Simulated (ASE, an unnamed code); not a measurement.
# Void in Li4MoO5 (60 atoms): cheaper and dearer calculations compared, part 3 of 3

One fixed geometry of void in Li4MoO5 (60 atoms) is solved on a ladder of settings. A setting counts as converged where the r.m.s. difference of forces stays under 1 % of the r.m.s. force.

unnamed code; Kohn-Sham DFT, PBE, PAW (set soft_2), plane waves.

The cell: 24 Li, 6 Mo and 30 O. The main run has no spin polarisation.

So far. Step 10 (Accuracy high): Forces differ from the reference by 0.029 meV/Å r.m.s., 0.0033 % of their size, well within a tolerance of 1 %. Step 11 (A changed input): The fault in the input: an unknown accuracy word (support_functions.accuracy = "normal"). The fix is to type low, medium or high.

## 12. Changed: basis.ecutrho_ratio = 8 and scf.occupations.width = 0.01

Changed here: basis.ecutrho_ratio = 8 and scf.occupations.width = 0.01.

This step: Kohn-Sham DFT, PBE, PAW (set soft_2), plane waves (unnamed code).

File input.yaml:

```yaml
crystal:
  lattice:
    - [10.128, 0.0, 0.0]
    - [-2.03763, 10.03318, 0.0]
    - [-1.56694, -2.83053, 7.01707]
  atoms:
    [... the 60 atom lines of step 2 ...]
kpoints:
  mp_grid: { grid: [2, 2, 2] }
hamiltonian:
  xc: pbe
scf:
  occupations: { method: fermi_dirac, width: 0.01 }
output:
  forces: true
  stress: true
  populations: intrinsic
  dos:
    method: { smearing: { sigma: 0.1 } }
    de: 0.1
    projected: { site_lists: { Li: [Li], Mo: [Mo], O: [O] } }
  eigenvalues: true
basis:
  ecutrho_ratio: 8
```

The run is started by

```sh
$ dft run input.yaml --threads 4 --pin off --max-ram 8192MiB --backend cpu --events-out ev --progress --plain --runs-dir out
```

Numbers of over 12 decimals in the logs are rounded to 6 here.

The log of the run:

```text
[...]
Crystal: 60 atoms, lattice volume = 713.047 Å³
Basis set: ecut = 420 eV, 13911 PW (Γ), exchange–correlation on 192×200×150 points (8 copies of the dense FFT grid, shifted against one another)
Bands: 228, of which v1, the nominal top of the filled ones, is band 168 counted from 1 (167 counted from 0)
Symmetry: 1 space group operations
[...]
k-points: 8
[...]
SCF iter   1: F=—  HF=-51700.518404 eV  |F-HF|=—  |Δ(HF+E_count)|=         —  Δρ=3.04e-2  dr2=1.34e1  ethr=1.77e-3  ⟨swp⟩=6.1  Hψ=6613  notcnv=0  defer=332
[...]
SCF iter  27: F=—  HF=-51700.087412 eV  |F-HF|=—  |Δ(HF+E_count)|=   2.64e-9  Δρ=3.50e-6  dr2=1.05e-7  ethr=8.21e-11  ⟨swp⟩=2.0  Hψ=1605  notcnv=0  defer=401
SCF iter  28: F=-51700.087412 eV  HF=-51700.087412 eV  |F-HF|=1.51e-8  |Δ(HF+E_count)|=   6.29e-9  Δρ=2.05e-6  dr2=3.25e-8  ethr=2.98e-11  ⟨swp⟩=13.8  Hψ=8080  notcnv=0
SCF 1 converged in 28 iterations: F = -51700.087412 eV  dr2 = 3.25e-8
[...]
SCF converged after 28 iterations
Free energy (F): -51700.087412 eV
[...]
Internal energy: -51700.069825 eV  (E = F + TS)
E sigma→0 (E₀):  -51700.078619 eV
Entropy (-TS):   -0.017586 eV (-0.293 meV/atom)
Fermi energy:    5.153354 eV
[...]
Σ components = -51700.087412   (vs F -51700.087412, Δ=0.00e0)
--- Forces (eV/Å), atoms counted from 1 ---
  atom   1  Li     0.56116054     0.19702028     0.04212281
  atom   2  Li     0.01572496     0.31155668    -0.16534653
  atom   3  Li     0.40371564    -0.59101359     1.04950111
  atom   4  Li    -0.06156395    -0.69701498     0.95648794
[...]
atom  60  O      0.60770693     0.35349028     0.10915929
  max |Σ_I F_I| component: 4.77e-5 eV/Å
--- Stress (GPa, compression-positive) ---
       -3.010068      -0.229340      -1.262351
       -0.229339      -1.264561       0.568693
       -1.262351       0.568694      -2.928785
  P = ⅓ Tr σ = -2.4011 GPa (-24.011 kbar)
--- Band table (eV; the first three rows and the last of 8) ---
[...]
--- intrinsic populations: 60 sites ---
  site symbol       q [e]
     0     Li      2.2836
     1     Li      2.2676
     2     Li      2.2722
[...]
59      O      7.0216
  spilling = -0.000000 (of n_electrons = 336.000000)
```

Wall time 42 s (4 threads of Intel Xeon Platinum 8488C (Sapphire Rapids), shared host); peak memory 4.1 GiB; 2.7 min of CPU time.

Forces differ from the reference by 22 meV/Å r.m.s., 2.5 % of their size, over a tolerance of 1 %; the energy by +2.6 meV/atom and the pressure by -0.043 GPa.

## 13. What each setting buys

Differences are against the plane-wave reference (Kohn-Sham DFT, PBE, PAW (set soft_2), plane waves), whose r.m.s. force component is 0.877 eV/Å. Energies are set beside the reference only for runs with its functional, potentials and electron count. The program adds a Pulay correction for the finite basis to its stress, so pressure follows the cutoff otherwise than in a code without one. Times are for 4 threads of Intel Xeon Platinum 8488C (Sapphire Rapids), shared host. The reference's time includes the DOS and grids, which some other runs skip.

```tsv
run	Δ force, r.m.s. (meV/Å)	share of r.m.s. force (%)	Δ energy (meV/atom)	Δ pressure (GPa)	cycles	time	host memory (GiB)
reference	-	-	-	-	19	37 s	3.7
dispersion D4	13.4	1.53	-	-1.52	19	35 s	3.7
support functions low	1.07	0.123	-3.80	-0.0239	38	3.9 min	2.2
support functions medium	0.932	0.106	-3.80	-0.0235	42	4.4 min	2.2
functional LDA	223	25.4	-	-6.86	20	33 s	3.6
k-mesh 3×3×3	1.80	0.206	0.0021	0.0014	19	97 s	4.1
functional BLYP	138	15.8	-	2.55	23	41 s	3.7
cutoff 600 eV	0.674	0.0769	-3.06	-0.0138	20	61 s	5.7
accuracy high	0.029	0.0033	0	0	25	40 s	3.8
basis.ecutrho_ratio = 8 and scf.occupations.width = 0.01	22.3	2.54	2.64	-0.0434	28	42 s	4.1
```

## 14. The reference in detail

With the settings judged, the reference run is read for its physics.

Neighbours are counted within 2.58 Å (O-Li), 2.57 Å (O-Mo).

Length of the force by element and coordination:

```tsv
element	coordination	atoms	mean length of the force (eV/Å)	spread	least	most
Li	all	24	0.741	0.366	0.108	1.27
Li	4	4	0.956	0.142	0.828	1.20
Li	5	11	0.968	0.141	0.709	1.27
Li	6	9	0.368	0.320	0.108	1.19
Mo	all	6	3.42	1.50	0.817	5.22
Mo	5	4	4.40	0.537	3.89	5.22
Mo	6	2	1.47	0.649	0.817	2.12
O	all	30	1.04	0.449	0.296	2.14
O	3	1	1.03	0	1.03	1.03
O	4	3	0.926	0.190	0.708	1.17
O	5	14	0.985	0.462	0.296	1.75
O	6	12	1.12	0.482	0.535	2.14
```

Intrinsic-atomic-orbital charges by element and coordination:

```tsv
element	coordination	atoms	mean charge (e)	spread	least	most
Li	all	24	0.738	0.0179	0.709	0.785
Li	4	4	0.746	0.0344	0.711	0.785
Li	5	11	0.738	0.014	0.709	0.759
Li	6	9	0.734	0.0067	0.720	0.742
Mo	all	6	1.40	0.0692	1.35	1.52
Mo	5	4	1.36	0.0068	1.35	1.36
Mo	6	2	1.50	0.0191	1.48	1.52
O	all	30	-0.871	0.0662	-1.02	-0.763
O	3	1	-0.796	0	-0.796	-0.796
O	4	3	-0.940	0.0594	-1.02	-0.877
O	5	14	-0.846	0.0559	-0.933	-0.763
O	6	12	-0.890	0.0609	-0.999	-0.780
```

Density of states as counts of states in windows of 1 eV (from the Fermi level), total and the larger projections:

```tsv
from (eV)	to (eV)	total	O p	Mo d	O s
-18	-17	11.3	0.0	0.2	10.5
-17	-16	0.0	0.0	0.0	0.0
-16	-15	6.0	0.0	0.0	5.5
-15	-14	2.0	0.0	0.0	1.9
-14	-8	0.0	0.0	0.0	0.0
-8	-7	4.4	2.7	1.4	0.1
-7	-6	29.8	19.1	9.0	0.6
-6	-5	28.2	19.9	6.5	0.7
-5	-4	25.9	22.4	1.6	0.4
-4	-3	42.6	39.6	1.1	0.2
-3	-2	25.1	24.0	0.3	0.1
-2	-1	6.8	6.3	0.1	0.0
-1	0	18.3	14.8	2.1	0.1
0	1	27.4	10.6	14.6	0.2
1	2	15.4	5.6	8.3	0.1
2	3	2.0	0.3	0.2	0.1
3	4	2.2	0.3	0.5	0.2
4	5	10.7	1.9	3.3	1.0
```

The curve was stored every 0.10 eV, coarse against its broadening of 0.08 eV, so these counts are rough.

Between -26 and -18 eV lie 41 more states.

The stored curve holds about 241 of the 336 electrons; the rest, give or take the few that broadening carries across the Fermi level, lie in deeper levels below its range.

The levels nearest the highest filled one (over half full), pooled over k-points and spins:

```tsv
level less the highest filled one (eV)	occupation
-0.0153	1.17
-0.0139	1.16
-0.0042	1.06
-0.0016	1.04
-1.0e-4	1.02
0	1.02
0.0101	0.922
0.0171	0.853
0.0208	0.818
0.0226	0.8
0.0339	0.694
0.0417	0.626
```

Electrostatic potential energy in the bc plane at fractional x = 0.532, through the centre, with atoms of Li and Mo and O within 0.45 Å of it. With pseudopotentials it is smooth inside the atoms' cores, unlike the true potential.

Ten even steps from '0' (-30 eV) to '9' (12 eV), each cell a mean:
```
88888888999999999999999973367
78888778999999999999999987666
78887788999999999999999875335
78887889999999999999998762015
78888888999999999999988752135
78999864799999999999988765556
88999733899999999999988777777
88899878999999999999988888888
55789999999999999999988888887
23689999999999999999999888874
14789999999999999999999988863
56888888899999999999999988875
78877778889999999999999888877
87644567889999999999999888888
75100157889999999999999888888
51000057899999999999999888888
40000168899999999999999888887
30000478999999999999999988887
52124789999999999999999997557
76677889999999999999999982006
88888888999999999999999960017
```
Columns run along b (10.2 Å; values clipped at the 3rd and 97th percentile), rows up along c (7.7 Å). Atoms in or near the plane, at fractional coordinates: Li at (0.00, 0.50), Mo at (0.11, 0.22), O at (0.91, 0.04).

Valence density in the bc plane at fractional x = 0.532, through the centre, with atoms of Li and Mo and O within 0.45 Å of it. It is the smooth field of the valence electrons, not physical close to the nuclei.

Ten steps, logarithmic in the rise over the least value, from '_' (0.0 e/Å³) to '@' (6.4 e/Å³), each cell a mean:
```
::----==--::..________________..::----::......--++####**==
--------::::..________________..::::::....__..::==++++==--
----::::::::........__________........______..::--==++++==
==--::....::::----::..______________________..::--++****++
++--::....--==++==--..______________________..::==++******
++--::..::==**##**--..______________________..::--==++****
==::..::--++####++--..______________________....::--==++++
::::....--==++++==::__________________________....::------
==--....::------::..____________________________....::::::
%%**::....::::....__________________________________....++
%%**::..........______________________________________::**
==::::::........______________________________________..==
::::::::::::....________________________________________..
::--====++==::....______________________________________..
--==##%%%%**==::..____________________________________..::
==##@@@@@@##==::..____________________________________..::
++%%@@@@@@**--..__________________________________....::--
++%%@@@@##==::..____________________......______..::--====
++**##**++--::..__________________..........__..--++****++
==========--..__________________..::--::......::++##%%%%**
----======--..________________..::------......--**%%@@##++
```
Columns run along b (10.2 Å), rows up along c (7.7 Å). Atoms in or near the plane, at fractional coordinates: Li at (0.00, 0.50), Mo at (0.11, 0.22), O at (0.91, 0.04).

Mean intrinsic-atomic-orbital charges: Li +0.74, Mo +1.40, O -0.87 e.

## 15. Structure statistics

Bonds and neighbours are counted at the geometry of the runs.

Density 2.85 g/cm³, 11.88 Å³ an atom.

Pair distribution functions g(r), in bins of 0.2 Å:

```tsv
r (Å)	total	O-O	O-Li	O-Mo	Li-Li	Li-Mo	Mo-Mo
1.70	0.10	0.00	0.00	1.00	0.00	0.00	0.00
1.90	0.96	0.00	0.40	8.01	0.00	0.00	0.00
2.10	3.96	0.00	8.80	4.33	0.00	0.00	0.00
2.30	0.75	0.00	1.86	0.00	0.00	0.00	0.00
2.50	0.00	0.00	0.00	0.00	0.00	0.00	0.00
2.70	1.21	4.17	0.00	0.00	0.90	0.26	0.00
2.90	2.15	1.56	0.00	0.00	7.24	7.55	0.00
3.10	1.94	4.96	0.00	0.00	2.02	4.70	0.00
3.30	0.06	0.00	0.03	0.00	0.00	0.00	4.50
3.50	1.10	0.00	2.55	0.74	0.00	0.00	0.00
3.70	1.20	0.13	1.99	3.70	0.00	0.00	0.00
3.90	0.17	0.50	0.00	0.00	0.00	0.51	0.00
4.10	0.66	0.96	0.00	0.00	1.80	1.68	0.00
4.30	0.39	0.69	0.14	0.00	0.54	0.96	0.00
4.50	1.51	0.22	3.04	2.38	0.00	0.00	0.00
4.70	2.00	0.00	3.83	4.72	0.00	0.00	0.00
4.90	0.96	1.48	0.72	0.80	0.56	1.37	2.71
5.10	2.27	4.11	0.00	0.00	5.46	3.88	6.04
5.30	0.34	0.80	0.00	0.00	0.54	0.65	0.00
5.50	0.03	0.10	0.00	0.00	0.00	0.00	0.00
5.70	0.33	0.76	0.00	0.00	0.39	0.72	1.47
5.90	0.80	1.12	0.25	0.31	1.86	1.07	0.45
6.10	1.22	0.39	1.93	2.78	0.16	0.37	1.29
6.30	1.46	0.52	2.86	0.99	0.49	0.19	0.00
6.50	1.24	1.83	0.37	1.09	2.08	1.96	3.00
6.70	1.15	1.21	0.90	1.68	1.27	1.50	0.00
6.90	0.97	0.37	1.85	1.20	0.00	0.04	0.68
7.10	0.61	0.38	0.69	0.50	0.89	0.58	0.00
```

Bonds by pair of elements; cutoffs follow the first minimum of g(r), held within bounds set by covalent radii, and pairs that aren't listed don't count as bonded:

```tsv
pair A-B	cutoff (Å)	bonds	mean length (Å)	spread (Å)	shortest (Å)	B about A	A about B
O-Li	2.58	125	2.11	0.08	1.98	4.17	5.21
O-Mo	2.57	32	1.96	0.114	1.78	1.07	5.33
```

How many atoms have how many bonded neighbours:

```tsv
element	mean	3	4	5	6
Li	5.21	0	4	11	9
Mo	5.33	0	0	4	2
O	5.23	1	3	14	12
```

For some of the pairs, g(r) has its first main peak near 2.09 Å (O-Li), 1.88 Å (O-Mo), 2.92 Å (Li-Li) and 2.95 Å (Li-Mo). By these cutoffs 46 % of Li atoms have 5, 67 % of Mo atoms have 5 and 47 % of O atoms have 5 bonded neighbours.

Local excerpt of 9 atoms (numbers count through the whole input) about the centre named in the set-up; x, y, z are measured from there.

```tsv
atom	x	y	z	distance (Å)	bonds	intrinsic-atomic-orbital charge (e)	Fx	Fy	Fz (eV/Å)
Li6	-2.65	-0.68	-1.49	3.11	4	0.79	-0.57	0.14	-0.65
Li24	-2.91	0.13	1.43	3.24	4	0.71	-0.24	-0.37	0.81
Li4	-1.00	-3.03	-0.75	3.27	4	0.71	-0.08	-0.71	0.96
Li51	3.03	1.95	-0.76	3.69	5	0.76	-0.48	0.06	-0.71
O30	-1.84	-0.69	3.20	3.75	3	-0.80	-0.57	0.61	-0.60
O13	-0.23	-3.57	1.17	3.76	4	-0.92	0.01	0.00	-0.90
O27	-3.73	0.87	-0.53	3.86	5	-0.88	0.63	-1.11	0.42
O16	-2.02	-2.35	-2.44	3.94	5	-0.90	-0.02	0.04	0.71
Mo26	-2.02	2.80	1.93	3.95	5	1.36	-0.95	3.44	1.57
```

The column of bonds counts only the pairs O-Li within 2.58 Å, O-Mo within 2.57 Å; other neighbours, such as metal atoms beside each other in a compound, aren't counted, and periodic images can show an atom twice.

## 16. Summary of results

| Quantity | Value |
| --- | --- |
| free energy per atom | -861.6708 eV/atom |
| density | 2.846 g/cm³ |
| pressure | -2.358 GPa |
| r.m.s. force component | 0.8766 eV/Å |
| wall time of the 10 DFT runs | 15 min |

Tightening the reference moves its forces by 0.077 % with a cutoff of 600 eV, 0.21 % with the k-mesh 3×3×3 and 0.0033 % with the preset high at the same cutoff, within the tolerance. Of the other numerical variants, support functions medium (0.11 %) and support functions low (0.12 %) stay within 1 % of the reference; basis.ecutrho_ratio = 8 and scf.occupations.width = 0.01 (2.5 %) lies over 1 %. Among the changes of functional, dispersion, potentials or spin set against this reference, functional LDA moves the forces most, by 223 meV/Å r.m.s. (25 %). At 60 atoms the fastest of the runs at a preset level, support functions low, takes roughly 6.3 times the time of plane waves (whose run also made extra analyses, so the like-for-like ratio is larger), in 38 SCF cycles against 19. Differences between support functions and plane waves include what basis error the plane-wave run still has.

47 levels are partly filled, by over 2 % (on the run's k-points): no clear gap opens at this level. Levels of broken or missing bonds inside a gap of the host would look the same. Counting bonds as in the table, 46 % of Li atoms have 5, 67 % of Mo atoms have 5 and 47 % of O atoms have 5 bonded neighbours.

**Limits.** The geometry was built by rule, was displaced at random and isn't relaxed at this level: its force components are 0.88 eV/Å r.m.s. The published positions, changed by the recipe (random displacements or longer bonds to H), lie far from the minimum at this level of theory. The pressure of -2.4 GPa belongs to a cell and atoms that aren't relaxed at this level.

[Logs are printed without paths, hosts, clocks, repeated set-up lines and the standing remarks that a program may print on its own settings, such as how far it seeks lower states.]

[Hosts, paths, dates, database ids (printed as entryN), source tags and the programs' standing remarks are cut or masked in the printed files.]
